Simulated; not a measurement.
# V_Mg in MgS (F-43m), charge +1, part 2 of 2

Wanted: the geometry of V_Mg at charge +1 in MgS (F-43m), and the states that it brings. We take a cell of 54 host atoms with 1 Mg taken out.

Plane-wave PAW DFT, r2SCAN; relaxation and single points of a defect supercell at fixed charge in a uniform background.

So far: The starting structure; Relaxation, r2SCAN.

## 3. Single point

Level of this step: plane-wave PAW DFT, r2SCAN; single point of a charged defect supercell on the structure relaxed with r2SCAN; PAW set soft_1.

Defect states can disperse in a cell of this size, so the energy is taken again at a 2×2×2 shifted mesh, on the relaxed structure. This run also reports how far each state near the gap is spread, and the spin density at the nuclei.

The sampling is now a 2×2×2 shifted mesh.

qp1_M1.point/input.yaml

```yaml
crystal:
  checkpoint: "../qp1_M1.relax.run"
  host: checkpoint
total_charge: 1
basis:
  ecutwfc: 500
  xc_grid: 2
hamiltonian:
  xc: r2scan
  pseudopotentials: { kind: paw, paw: { folder: soft_1 } }
kpoints:
  mp_grid: { grid: [2, 2, 2], shift: [0.5, 0.5, 0.5] }
magnetization:
  spin_polarized: true
  initial_magnetization: 1
  spin_locking: { lock_magnetization: hard }
scf:
  occupations: { method: fermi_dirac, width: 0.01 }
  max_iter: 60
output:
  forces: true
  eigenvalues: true
  charged_corrections:
    epsilon: 4.14
    static_epsilon: 6.73
    defect_position: [0.333333, 0.666667, 0.666667]
  eigenstates: { localisation: true }
  populations: true
  efg: {}
checkpoint:
  read: "../qp1_M1.relax.run"
  write: "../qp1_M1.point.run"
  compress: false
  write_wavefunctions: false
  write_every: 100000
```

The run is started by

```
dft run input.yaml --threads 4 --pin off --max-ram 15073MiB --backend cpu --events-out ev --progress --plain --runs-dir out
```

Numbers of over 12 decimals in the logs are rounded to 6 here.

What it wrote:

```text
[...]
crystal.checkpoint: the structure is that of <dir>, a `relax` run, at its step 7: its result, under r2scan at a charge of 1 e; 53 atoms read, 0 with a starting moment; crystal.structure_sha256 for this input is
[...]
Crystal: 53 atoms, lattice volume = 1226.153 Å³
Basis set: ecut = 500 eV, 30923 PW (Γ), exchange–correlation on 180×180×180 points (8 copies of the dense FFT grid, shifted against one another)
Bands: 264, of which v1, the nominal top of the filled ones, is band 211 counted from 1 (210 counted from 0)
Symmetry: 1 space group operations
[...]
k-points: 4 of 8 (time reversal used)
[...]
Stability of the state it starts from, as read at its close in the collinear treatment: not read, because the mixer in use, unlike msr1, does not test its closes by its own steps (another_mixer); its run was given moments
Starting moments: Σ|m| = 1 μB on 53 of 53 sites; this step starts from the density that it was given
[...]
SCF iter  17: F=-74628.609422 eV  HF=-74628.609422 eV  |F-HF|=9.55e-9  |Δ(HF+E_count)|=   3.17e-9  Δρ=5.44e-7 (↑1.69e-7 ↓5.44e-7)  dr2=1.23e-8  dr2_τ=7.31e-11  dr2_m=7.72e-10  M=1.000 μB ∫|m|=3.089 μB  ethr=9.46e-12  ⟨swp⟩=3.0  Hψ=4657  notcnv=0
SCF 1 converged in 17 iterations: F = -74628.609422 eV  dr2 = 1.23e-8
[...]
this state was not tested for a lower state beside it, because the mixer in use, unlike msr1, does not test its closes by its own steps (another_mixer; see scf.mixing.algorithm and scf.lower_state_search)
SCF converged after 17 iterations
Magnetization: 1.0000 μB (211.0000 up, 210.0000 down)
Absolute magnetization: 3.0831 μB (∫|ρ↑−ρ↓|, with the PAW one-centre terms)
[...]
Per-site moments (μB) at R_I (Å): [(3.112759821284442e-6, 1.006954), (-0.000582168, 1.004963), (5.124107612361446e-6, 1.007831), [... 50 left out ...]
Free energy (F): -74628.609422 eV
[...]
Internal energy: -74628.609416 eV  (E = F + TS)
E sigma→0 (E₀):  -74628.609419 eV
Entropy (-TS):   -0.000005 eV (-0.000 meV/atom)
Fermi energy:    2.938661 (↑ 2.899847, ↓ 2.938661) eV
[...]
--- Forces (eV/Å), atoms counted from 1 ---
  atom   1  Mg     0.00867585     0.00766196     0.00888023
  atom   2  S     -0.00135466    -0.01051849    -0.01136000
  [... 15 atoms left out ...]
  atom  18  S      0.00817294    -0.00865167    -0.00894656
  [... 2 atoms left out ...]
  atom  21  Mg    -0.03860950    -0.02412366     0.05161727
  [... 3 atoms left out ...]
  atom  25  Mg    -0.04469012     0.05324630    -0.02544987
  [... 3 atoms left out ...]
  atom  29  Mg    -0.00093879    -0.00871566     0.00544583
  atom  30  S     -0.00371995    -0.02896207     0.04742801
  [... 2 atoms left out ...]
  atom  33  Mg    -0.00501492     0.00033213    -0.00773698
  atom  34  S     -0.00285038     0.04609644    -0.02829954
  atom  35  S     -0.06059791    -0.03507550    -0.03727179
  [... 10 atoms left out ...]
  atom  46  Mg     0.00909050     0.00851931     0.01281044
  [... 3 atoms left out ...]
  atom  50  Mg     0.00683060     0.01310616     0.01221509
  [... 3 atoms left out ...]
  max |Σ_I F_I| component: 7.24e-3 eV/Å
--- PAW observables at the nuclei: V_zz in 10²¹ V/m², potentials from the cell's mean, atoms counted from 1 ---
  [... 34 lines on atoms farther from the defect left out ...]
  atom  18  S  V_zz =   +23.887104   η = 0.0012   by run symmetry: allowed
            electrostatic potential = -1628.708562 V   contact ρ = 19869.962364 e/Å³   contact ρ_s (e/Å³): all electrons -0.922813, valence -0.752283
  [... 4 lines on atoms farther from the defect left out ...]
  atom  21  Mg V_zz =    +0.394995   η = 0.4843   by run symmetry: allowed
[...]
atom  25  Mg V_zz =    +0.391664   η = 0.4779   by run symmetry: allowed
[...]
atom  29  Mg V_zz =    +0.407728   η = 0.3562   by run symmetry: allowed
[...]
atom  30  S  V_zz =   +13.709402   η = 0.0105   by run symmetry: allowed
[...]
atom  33  Mg V_zz =    +0.434845   η = 0.3622   by run symmetry: allowed
[...]
atom  34  S  V_zz =   +14.145207   η = 0.0099   by run symmetry: allowed
[...]
atom  35  S  V_zz =   +19.553021   η = 0.0079   by run symmetry: allowed
[...]
atom  46  Mg V_zz =    +0.425377   η = 0.3069   by run symmetry: allowed
[...]
atom  50  Mg V_zz =    +0.448847   η = 0.3227   by run symmetry: allowed
[...]
--- Charged-cell corrections in eV (Makov–Payne, q = +1.000 e, ε = 4.140 of the electrons, 6.730 with the ions) ---
[...]
E_corr1          = +0.469295  (monopole, q²α_M/2εL)
  F Makov-Payne    = n/a  (the rows are of the electrons' constant alone; dft place-levels tells what screens the charge)
[...]
--- Band table (eV; the first three rows and the last of 8) ---
[...]
[... further k-points left out ...]
--- Löwdin populations: 53 sites ---
  site symbol       q [e]    m [muB]
     0     Mg      8.5597     0.0000
     1      S      7.3140    -0.0007
  [... 15 atoms left out ...]
    17      S      6.7768    -0.8113
  [... 2 atoms left out ...]
    20     Mg      8.5591    -0.0032
  [... 3 atoms left out ...]
    24     Mg      8.5591    -0.0031
  [... 3 atoms left out ...]
    28     Mg      8.5595    -0.0032
    29      S      6.9878     0.5022
  [... 2 atoms left out ...]
    32     Mg      8.5593    -0.0033
    33      S      6.9788     0.5169
    34      S      6.8663     0.6963
  [... 10 atoms left out ...]
    45     Mg      8.5592    -0.0036
  [... 3 atoms left out ...]
    49     Mg      8.5590    -0.0037
  [... 3 atoms left out ...]
  spilling = 0.006887 (of n_electrons = 421.000000)
```

It took 6.4 min on 4 threads of Arm Neoverse V2, shared host; peak memory 8.1 GiB; 25 min of CPU time.

Under r2SCAN at a 2×2×2 shifted mesh the largest force component on this structure is 0.06 eV/Å.

States next to the filling edge at the first k-point, on the run's own zero (eigenstates.tsv). The participation number counts the atoms that a state is spread over, of 53; bands count from 0.

| spin | band | energy (eV) | occupation | participation | largest share on | share |
| --- | --- | --- | --- | --- | --- | --- |
| down | 204 | 2.368 | 1.00 | 29.0 | S47 | 0.06 |
| down | 205 | 2.428 | 1.00 | 30.8 | S45 | 0.06 |
| down | 206 | 2.429 | 1.00 | 30.6 | S45 | 0.06 |
| down | 207 | 2.562 | 1.00 | 28.1 | S39 | 0.06 |
| down | 208 | 2.568 | 1.00 | 27.6 | S10 | 0.06 |
| down | 209 | 2.736 | 1.00 | 6.9 | S30 | 0.25 |
| down | 210 | 3.300 | 0.00 | 3.5 | S30 | 0.39 |
| down | 211 | 3.311 | 0.00 | 2.5 | S35 | 0.62 |
| down | 212 | 7.182 | 0.00 | 51.8 | Mg17 | 0.02 |
| down | 213 | 7.638 | 0.00 | 46.6 | Mg17 | 0.04 |
| down | 214 | 7.665 | 0.00 | 48.2 | Mg9 | 0.03 |
| up | 205 | 2.351 | 1.00 | 29.2 | S20 | 0.07 |
| up | 206 | 2.368 | 1.00 | 26.1 | S12 | 0.07 |
| up | 207 | 2.412 | 1.00 | 31.7 | S28 | 0.06 |
| up | 208 | 2.433 | 1.00 | 27.6 | S30 | 0.07 |
| up | 209 | 2.562 | 1.00 | 26.6 | S28 | 0.06 |
| up | 210 | 2.572 | 1.00 | 31.6 | S43 | 0.06 |
| up | 211 | 3.326 | 0.00 | 2.0 | S18 | 0.70 |
| up | 212 | 7.171 | 0.00 | 51.9 | Mg15 | 0.02 |
| up | 213 | 7.632 | 0.00 | 47.6 | Mg17 | 0.04 |
| up | 214 | 7.660 | 0.00 | 48.2 | Mg9 | 0.03 |
| up | 215 | 7.670 | 0.00 | 49.3 | Mg27 | 0.03 |

Under r2SCAN at the first k-point of a 2×2×2 shifted mesh, the highest filled state is spin down, spread over 7 of 53 atoms, and the lowest empty one, 0.56 eV above it, is spin down, spread over 4 of 53 atoms.

Valence electrons by atom (Löwdin), nearest atoms first, with the excess over far atoms of the same element, which can also hold differences between inequivalent host sites (the log counts sites from 0):

| atom | distance from the centre (Å) | electrons | excess |
| --- | --- | --- | --- |
| S30 | 2.56 | 6.988 | -0.304 |
| S34 | 2.57 | 6.979 | -0.313 |
| S35 | 2.79 | 6.866 | -0.426 |
| S18 | 2.85 | 6.777 | -0.515 |
| Mg25 | 4.01 | 8.559 | -0.002 |
| Mg46 | 4.01 | 8.559 | -0.002 |
| Mg50 | 4.02 | 8.559 | -0.002 |
| Mg29 | 4.02 | 8.560 | -0.001 |

The largest moments in the atoms' spheres: S18 -0.51, S35 0.44, S34 0.33, S30 0.32, S32 0.05, S24 0.05 μB.

From the caveats of place-levels on the r2SCAN run of this state at a 2×2×2 shifted mesh, each cut to its opening words:

- charge +1 (1 μB): its alignment with the host at atomic sites is doubtful: the mean over the far sites moves by -0.1531 eV from their farther parts to their nearer, more than [...]
- charge +1 (1 μB): flagged: stability check not made

## 4. Summary of results

* charge: +1
* total moment: 1.00 μB, locked in the input
* energy over the lowest state of this charge, uncorrected: 0.06 eV
* energy gained in the first finished relaxation of this state as set up: 0.83 eV, from the randomly displaced start
* largest displacement from the ideal sites: 0.40 Å
* atoms nearest to the centre: S 2.56, S 2.57, S 2.79, S 2.85, Mg 4.01, Mg 4.01, Mg 4.02, Mg 4.02, Mg 4.02, Mg 4.02, Mg 4.07 Å
* correction by place-levels, image charge and alignment (r2SCAN): 0.02 eV
* highest filled state at the first k-point: spin down, spread over 7 of 53 atoms
* lowest empty state at the first k-point: 0.56 eV above it, spin down, spread over 4 of 53 atoms
* largest moment in an atom's sphere: -0.51 μB on S18

**Reading.** At charge +1 the cell relaxes by 0.83 eV from its start (a figure that depends in part on that start) in its first finished relaxation; after the last one (r2SCAN) atoms stand up to 0.40 Å from the ideal sites; at the first k-point the highest filled state is spread over 7 of 53 atoms and the lowest empty one lies 0.56 eV above it. place-levels (r2SCAN) holds charge +1 at 3 μB (lowest) and 1 μB (0.06 eV over the lowest), and puts (+1/0) at 0.27 eV above the valence top, with a gap of 4.14 eV. Another run of this charge, with another spin or start, lies 0.06 eV lower under r2SCAN at a 2×2×2 shifted mesh, a margin that sampling or further relaxation can turn. The energy fell by 0.827 eV from the randomly displaced start; against the sites as typed, S18 ends farthest off, by 0.40 Å, once the mean shift is taken out. Keep in mind: r2SCAN makes the gap too small and tends to spread out bound carriers.

[Logs are printed without paths, hosts, clocks, repeated set-up lines and the standing remarks that a program may print on its own settings, such as how far it seeks lower states.]

[Hosts, paths, dates, database ids (printed as entryN), source tags and the programs' standing remarks are cut or masked in the printed files.]

[A defect's name tells the site on which it was built; relaxed atoms can leave that site.]

[For some hosts the program warned that the k-mesh of the response run may be too coarse for force constants and the static dielectric constant; such warnings are not shown here.]
